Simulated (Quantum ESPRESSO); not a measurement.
**PbSe (Clausthalite): potentials for phonons**

Wanted: the same phonon run on PbSe (Clausthalite) at several levels.

Method: DFT LDA, scalar-relativistic, plane waves, GBRV ultrasoft pseudopotentials, in Quantum ESPRESSO 7.5.

**1. The starting structure**

It takes space group Fm-3m (No. 225, cubic). Conventional cell: a = 6.121 Å, b = 6.121 Å, c = 6.121 Å, α = 90.00°, β = 90.00°, γ = 90.00°. Nearest to Pb lie 6 Se at 3.06 Å. Se has 6 Pb at 3.06 Å nearest. Farther neighbours and most contacts between anions are not listed.

Structure file:

```cif
data_structure
_symmetry_space_group_name_H-M 'Fm-3m'
_symmetry_Int_Tables_number 225
_cell_length_a 6.1213
_cell_length_b 6.1213
_cell_length_c 6.1213
_cell_angle_alpha 90.000
_cell_angle_beta 90.000
_cell_angle_gamma 90.000
_cell_volume 229.37
loop_
_atom_site_label
_atom_site_type_symbol
_atom_site_symmetry_multiplicity
_atom_site_Wyckoff_symbol
_atom_site_fract_x
_atom_site_fract_y
_atom_site_fract_z
_atom_site_occupancy
Pb1 Pb 4 a 0.00000 0.00000 0.00000 1
Se1 Se 4 b 0.50000 0.00000 0.00000 1
```

**2. A probe with smearing**

A cheap run with smearing and empty bands tells whether the crystal has a gap, which decides between fixed occupations and smearing later on.

probe.in

```
&CONTROL
  calculation = 'scf'
  prefix      = 'x'
  outdir      = './tmp'
  pseudo_dir  = './pseudo'
  tprnfor     = .true.
  tstress     = .true.
  verbosity   = 'high'
/
&SYSTEM
  ibrav       = 0
  nat         = 2
  ntyp        = 2
  ecutwfc     = 40.0
  ecutrho     = 240.0
  occupations = 'smearing'
  smearing    = 'gaussian'
  degauss     = 0.01
/
&ELECTRONS
  conv_thr         = 1.0d-07
  mixing_beta      = 0.7
  electron_maxstep = 100
/
ATOMIC_SPECIES
 Pb    207.2000  Pb.upf
 Se     78.9710  Se.upf
CELL_PARAMETERS angstrom
     0.000000000    3.060650000    3.060650000
     3.060650000    0.000000000    3.060650000
     3.060650000    3.060650000    0.000000000
ATOMIC_POSITIONS crystal
 Pb     0.000000000   0.000000000   0.000000000
 Se     0.500000000   0.500000000   0.500000000
K_POINTS automatic
 6 6 6 0 0 0
```

Command:

```sh
$ OMP_NUM_THREADS=1 mpirun -n 4 pw.x -nk 4 -in probe.in > probe.out
```

Log:

```text
[banners, grids, parts of the stress and lines that vanish by symmetry left out]
Program PWSCF v.7.5
     Message from routine setup:
     using ibrav=0 with symmetry is DISCOURAGED, use correct ibrav instead
[...]
kinetic-energy cutoff     =      40.0000  Ry
     charge density cutoff     =     240.0000  Ry
     scf convergence threshold =      1.0E-07
[...]
Exchange-correlation= SLA  PZ   NOGX NOGC
                           (   1   1   0   0   0   0   0)
[...]
48 Sym. Ops., with inversion, found
[...]
(     0          1          0      )
                  (     0          0          1      )
[...]
( -0.0000000  1.0000000  0.0000000 )
                  ( -0.0000000  0.0000000  1.0000000 )
[...]
(     1          0         -1      )
                  (     0          0         -1      )
[...]
(  0.0000000 -1.0000000 -0.0000000 )
[...]
(    -1          1          0      )
                  (     0          1         -1      )
[...]
( -1.0000000  0.0000000 -0.0000000 )
                  ( -0.0000000  1.0000000 -0.0000000 )
[...]
number of k points=    16  Gaussian smearing, width (Ry)=  0.0100
[...]
End of self-consistent calculation
[...]
the Fermi energy is     7.9064 ev
!    total energy              =    -207.29383130 Ry
[...]
convergence has been achieved in   7 iterations
[...]
atom    1 type  1   force =    -0.00000000    0.00000000   -0.00000000
     atom    2 type  2   force =     0.00000000   -0.00000000    0.00000000
[...]
Total force =     0.000000     Total SCF correction =     0.000000
[...]
total   stress  (Ry/bohr**3)                   (kbar)     P=      -23.13
[...]
XML data file, charge density, pseudopotentials, collected wavefunctions

   JOB DONE.
```

Wall time 3.4 s (4 MPI ranks of Arm Neoverse V1, shared host).

Read from the output:

| Item | Value |
| --- | --- |
| volume per atom | 28.67 Å³ |
| pressure | -2.313 GPa |
| gap on the k-mesh | 0.1883 eV |

A gap of 0.19 eV on this mesh is too small to trust, so smearing is kept; the start stands at -2.3 GPa.

**3. Relaxing the cell and atoms**

The relaxation runs at a cutoff a fifth above that of the response, since stress converges more slowly with the basis than frequencies do. Forces and stress are brought to rest with tight thresholds.

relax.in

```
&CONTROL
  calculation   = 'vc-relax'
  prefix        = 'x'
  outdir        = './tmp'
  pseudo_dir    = './pseudo'
  tprnfor       = .true.
  tstress       = .true.
  forc_conv_thr = 2.0d-05
  etot_conv_thr = 1.0d-07
  nstep         = 40
/
&SYSTEM
  ibrav       = 0
  nat         = 2
  ntyp        = 2
  ecutwfc     = 48
  ecutrho     = 288.0
  occupations = 'smearing'
  smearing    = 'gaussian'
  degauss     = 0.002
/
&ELECTRONS
  conv_thr         = 1.0d-11
  mixing_beta      = 0.7
  electron_maxstep = 100
/
&IONS
/
&CELL
  press_conv_thr = 0.2
/
ATOMIC_SPECIES
 Pb    207.2000  Pb.upf
 Se     78.9710  Se.upf
CELL_PARAMETERS angstrom
     0.000000000    3.060650000    3.060650000
     3.060650000    0.000000000    3.060650000
     3.060650000    3.060650000    0.000000000
ATOMIC_POSITIONS crystal
 Pb     0.000000000   0.000000000   0.000000000
 Se     0.500000000   0.500000000   0.500000000
K_POINTS automatic
 8 8 8 0 0 0
```

Command:

```sh
$ OMP_NUM_THREADS=1 mpirun -n 4 pw.x -nk 4 -in relax.in > relax.out
```

Log:

```text
[banners, grids, parts of the stress and lines that vanish by symmetry left out]
[banner, memory and clock lines left out]
Program PWSCF v.7.5

[...]
kinetic-energy cutoff     =      48.0000  Ry
     charge density cutoff     =     288.0000  Ry
     scf convergence threshold =      1.0E-11
[...]
energy convergence thresh.=      1.0E-07
     force convergence thresh. =      2.0E-05
     press convergence thresh. =      2.0E-01
     Exchange-correlation= SLA  PZ   NOGX NOGC
                           (   1   1   0   0   0   0   0)
[...]
48 Sym. Ops., with inversion, found
[...]
number of k points=    29  Gaussian smearing, width (Ry)=  0.0020
[...]
End of self-consistent calculation
[...]
the Fermi energy is     7.9093 ev
!    total energy              =    -207.29388565 Ry
[...]
convergence has been achieved in  11 iterations
[...]
atom    1 type  1   force =     0.00000000   -0.00000000   -0.00000000
     atom    2 type  2   force =     0.00000000    0.00000000    0.00000000
     Total force =     0.000000     Total SCF correction =     0.000000
[...]
total   stress  (Ry/bohr**3)                   (kbar)     P=      -22.59
[...]
number of bfgs steps    =   0
[...]
CELL_PARAMETERS (angstrom)
[...]
ATOMIC_POSITIONS (crystal)
Pb              -0.0000000000       -0.0000000000        0.0000000000
Se               0.5000000000        0.5000000000        0.5000000000
[...]
New effective cutoffs (rho, wfc):  290.18   48.37
[...]
End of self-consistent calculation
[...]
the Fermi energy is     8.0796 ev
!    total energy              =    -207.29447944 Ry
[...]
convergence has been achieved in   8 iterations
[...]
atom    1 type  1   force =     0.00000000   -0.00000000    0.00000000
     atom    2 type  2   force =    -0.00000000   -0.00000000    0.00000000
     Total force =     0.000000     Total SCF correction =     0.000000
[...]
total   stress  (Ry/bohr**3)                   (kbar)     P=      -16.80
[...]
number of bfgs steps    =   1
[...]
CELL_PARAMETERS (angstrom)
[...]
ATOMIC_POSITIONS (crystal)
Pb              -0.0000000000        0.0000000000       -0.0000000000
Se               0.5000000000        0.5000000000        0.5000000000
[...]
New effective cutoffs (rho, wfc):  293.56   48.93
[...]
End of self-consistent calculation
[...]
the Fermi energy is     8.3406 ev
!    total energy              =    -207.29502748 Ry
[...]
convergence has been achieved in  10 iterations
[...]
atom    1 type  1   force =    -0.00000000    0.00000000   -0.00000000
     atom    2 type  2   force =     0.00000000    0.00000000   -0.00000000
     Total force =     0.000000     Total SCF correction =     0.000000
[...]
total   stress  (Ry/bohr**3)                   (kbar)     P=       -7.50
[...]
number of bfgs steps    =   2
[...]
CELL_PARAMETERS (angstrom)
[...]
ATOMIC_POSITIONS (crystal)
[...]
New effective cutoffs (rho, wfc):  296.28   49.39
[...]
End of self-consistent calculation
[...]
the Fermi energy is     8.5511 ev
!    total energy              =    -207.29514513 Ry
[...]
convergence has been achieved in  10 iterations
[...]
atom    1 type  1   force =    -0.00000000   -0.00000000    0.00000000
     atom    2 type  2   force =     0.00000000   -0.00000000    0.00000000
     Total force =     0.000000     Total SCF correction =     0.000000
[...]
total   stress  (Ry/bohr**3)                   (kbar)     P=        0.21
[...]
number of bfgs steps    =   3
[...]
CELL_PARAMETERS (angstrom)
[...]
ATOMIC_POSITIONS (crystal)
[...]
New effective cutoffs (rho, wfc):  296.21   49.37
[...]
End of self-consistent calculation
[...]
the Fermi energy is     8.5454 ev
!    total energy              =    -207.29514523 Ry
[...]
convergence has been achieved in   6 iterations
[...]
atom    1 type  1   force =    -0.00000000   -0.00000000    0.00000000
     atom    2 type  2   force =     0.00000000   -0.00000000   -0.00000000
     Total force =     0.000000     Total SCF correction =     0.000000
[...]
total   stress  (Ry/bohr**3)                   (kbar)     P=        0.00
[...]
bfgs converged in   5 scf cycles and   4 bfgs steps
[...]
End of BFGS Geometry Optimization
     Final enthalpy           =    -207.2951452319 Ry
     File ./tmp/x.bfgs deleted, as requested
[...]
CELL_PARAMETERS (angstrom)
[...]
ATOMIC_POSITIONS (crystal)
Pb              -0.0000000000       -0.0000000000       -0.0000000000
Se               0.5000000000        0.5000000000        0.5000000000
[...]
Final scf calculation at the relaxed structure.
[...]
kinetic-energy cutoff     =      48.0000  Ry
     charge density cutoff     =     288.0000  Ry
     scf convergence threshold =      1.0E-13
[...]
press convergence thresh. =      2.0E-01
     Exchange-correlation= SLA  PZ   NOGX NOGC
                           (   1   1   0   0   0   0   0)
[...]
48 Sym. Ops., with inversion, found
[...]
number of k points=    29  Gaussian smearing, width (Ry)=  0.0020
[...]
c_bands:  1 eigenvalues not converged
     c_bands:  1 eigenvalues not converged
[...]
c_bands:  1 eigenvalues not converged
[...]
End of self-consistent calculation
[...]
the Fermi energy is     8.5454 ev
!    total energy              =    -207.29510067 Ry
[...]
convergence has been achieved in  11 iterations
[...]
atom    1 type  1   force =     0.00000000   -0.00000000   -0.00000000
     atom    2 type  2   force =    -0.00000000    0.00000000    0.00000000
     Total force =     0.000000     Total SCF correction =     0.000000
[...]
total   stress  (Ry/bohr**3)                   (kbar)     P=       -0.10
[...]
XML data file, charge density, pseudopotentials, collected wavefunctions
```

Wall time 38 s (4 MPI ranks); 2.5 min of CPU time.

Relaxation path:

| step | energy less that of the first step (eV) | largest force (eV/Å) | pressure (GPa) | volume (Å³) |
| --- | --- | --- | --- | --- |
| 1 | 0.0000 | 0.0000 | -2.26 | 57.34 |
| 2 | -0.0081 | 0.0000 | -1.68 | 56.68 |
| 3 | -0.0155 | 0.0000 | -0.75 | 55.71 |
| 4 | -0.0171 | 0.0000 | 0.02 | 54.94 |
| 5 | -0.0171 | 0.0000 | 0.00 | 54.96 |
| 6 | -0.0165 | 0.0000 | -0.01 | 54.96 |

| conventional cell, symmetrised | before | after | change |
| --- | --- | --- | --- |
| a (Å) | 6.121 | 6.035 | -1.4 % |
| b (Å) | 6.121 | 6.035 | -1.4 % |
| c (Å) | 6.121 | 6.035 | -1.4 % |
| volume (Å³/atom) | 28.67 | 27.48 | -4.1 % |

Final coordinates:

```
Pb Se
1.0
     0.00000    3.01772    3.01772
     3.01772    0.00000    3.01772
     3.01772    3.01772    0.00000
Pb Se
1 1
Direct
  0.00000 0.00000 0.00000
  0.50000 0.50000 0.50000
```

The last row of the table of steps is pw.x's closing run on a basis chosen anew for the final cell, so its energy can jump.

This step gave:

| Item | Value |
| --- | --- |
| volume per atom | 27.48 Å³ |
| pressure | -0.01 GPa |
| gap on the k-mesh | 0.04120 eV |

The volume changes by -4.1 % from the cell with which this run began.

**4. Self-consistent run for the response**

Perturbation theory inherits every error of the wavefunctions, so the threshold is set near the limit of the arithmetic. Smearing stays on, as the first look found no gap above 0.3 eV.

scf.in

```
&CONTROL
  calculation = 'scf'
  prefix      = 'x'
  outdir      = './tmp'
  pseudo_dir  = './pseudo'
  tprnfor     = .true.
  tstress     = .true.
/
&SYSTEM
  ibrav       = 0
  nat         = 2
  ntyp        = 2
  ecutwfc     = 40.0
  ecutrho     = 240.0
  occupations = 'smearing'
  smearing    = 'gaussian'
  degauss     = 0.002
/
&ELECTRONS
  conv_thr         = 1.0d-12
  mixing_beta      = 0.7
  electron_maxstep = 100
/
ATOMIC_SPECIES
 Pb    207.2000  Pb.upf
 Se     78.9710  Se.upf
CELL_PARAMETERS angstrom
     0.000000000    3.017724821    3.017724821
     3.017724821    0.000000000    3.017724821
     3.017724821    3.017724821    0.000000000
ATOMIC_POSITIONS crystal
 Pb     0.000000000   0.000000000   0.000000000
 Se     0.500000000   0.500000000   0.500000000
K_POINTS automatic
 8 8 8 0 0 0
```

Command:

```sh
$ OMP_NUM_THREADS=1 mpirun -n 4 pw.x -nk 4 -in scf.in > scf.out
```

Log:

```text
[banners, grids, parts of the stress and lines that vanish by symmetry left out]
[banner, memory and clock lines left out]
Program PWSCF v.7.5

[...]
kinetic-energy cutoff     =      40.0000  Ry
     charge density cutoff     =     240.0000  Ry
     scf convergence threshold =      1.0E-12
[...]
Exchange-correlation= SLA  PZ   NOGX NOGC
                           (   1   1   0   0   0   0   0)
[...]
48 Sym. Ops., with inversion, found
[...]
number of k points=    29  Gaussian smearing, width (Ry)=  0.0020
[...]
End of self-consistent calculation
[...]
the Fermi energy is     8.5454 ev
!    total energy              =    -207.29474439 Ry
[...]
convergence has been achieved in  14 iterations
[...]
atom    1 type  1   force =    -0.00000000    0.00000000   -0.00000000
     atom    2 type  2   force =     0.00000000    0.00000000   -0.00000000
     Total force =     0.000000     Total SCF correction =     0.000000
[...]
total   stress  (Ry/bohr**3)                   (kbar)     P=        0.04
[...]
XML data file, charge density, pseudopotentials, collected wavefunctions
```

The job ended after 7.8 s (4 MPI ranks).

Read from the output:

```
pressure          : 0.004 GPa
gap on the k-mesh : 0.04110 eV
```

The cell stands at 0.004 GPa, close enough for phonons.

(Continued in part 2 of 2.)

[Host names and launcher messages were left out of these logs when they were recorded.]

[Logs are printed without paths, hosts, clocks, repeated set-up lines and the standing remarks that a program may print on its own settings, such as how far it seeks lower states.]

[Hosts, paths, dates, database ids (printed as entryN), source tags and the programs' standing remarks are cut or masked in the printed files.]
